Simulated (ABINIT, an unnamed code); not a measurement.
Planning a run of ABINIT 10.8.3 on Cu2O (Cuprite). The input:

```
acell 3*1.0 Angstrom
rprim 
  4.260000000000 0.000000000000 0.000000000000
  0.000000000000 4.260000000000 0.000000000000
  0.000000000000 0.000000000000 4.260000000000
ntypat 2
znucl 29 8
natom 6
typat 1 1 1 1 2 2
xred 
  0.250000000000 0.250000000000 0.250000000000
  0.250000000000 0.750000000000 0.750000000000
  0.750000000000 0.750000000000 0.250000000000
  0.750000000000 0.250000000000 0.750000000000
  0.000000000000 0.000000000000 0.000000000000
  0.500000000000 0.500000000000 0.500000000000
pp_dirpath "pseudos"
pseudos "Cu.upf, O.upf"
ecut 38
ngkpt 2 2 2
nshiftk 1
shiftk 0 0 0
kptopt 1
chksymbreak 0
iscf -2
irdden 1
istwfk *1
nband 140
nbdbuf 12
tolwfr 1e-09
nstep 60
prtvol 0
indata_prefix "in"
outdata_prefix "out"
tmpdata_prefix "tmp"
```

The database entry behind the starting cell differs from later determinations by our own check (0.1 to 0.3 % short, probably kX units), so it need not match the best structure at ambient conditions.

```sh
OMP_NUM_THREADS=1 mpirun -n 4 abinit run.abi > log
```

**Question.** Estimate wall time and host memory on 4 MPI ranks of Arm Neoverse V2, shared host.

It took 23 s; on shared hardware allow 12 s to 46 s. Peak host memory was 0.36 GiB.

[Paths, hosts, dates, memory and timing lines, banners, echoed tables and standing remarks are left out of the program output.]

[Logs are printed without paths, hosts, clocks, repeated set-up lines and the standing remarks that a program may print on its own settings, such as how far it seeks lower states.]

[Runs of the session that timed out or met a known fault of the program may be left out.]

[Hosts, paths, dates, database ids (printed as entryN), source tags and the programs' standing remarks are cut or masked in the printed files.]

[G0W0 gaps are taken among the corrected bands and points alone; a level outside them can change the order at an edge.]

[Where the unnamed code stands beside ABINIT at settings called matched, ABINIT's density can come from a denser mesh and the files from another edition; pairs whose starting gaps differed by over 0.03 eV were left out, so agreement reads better than it is.]
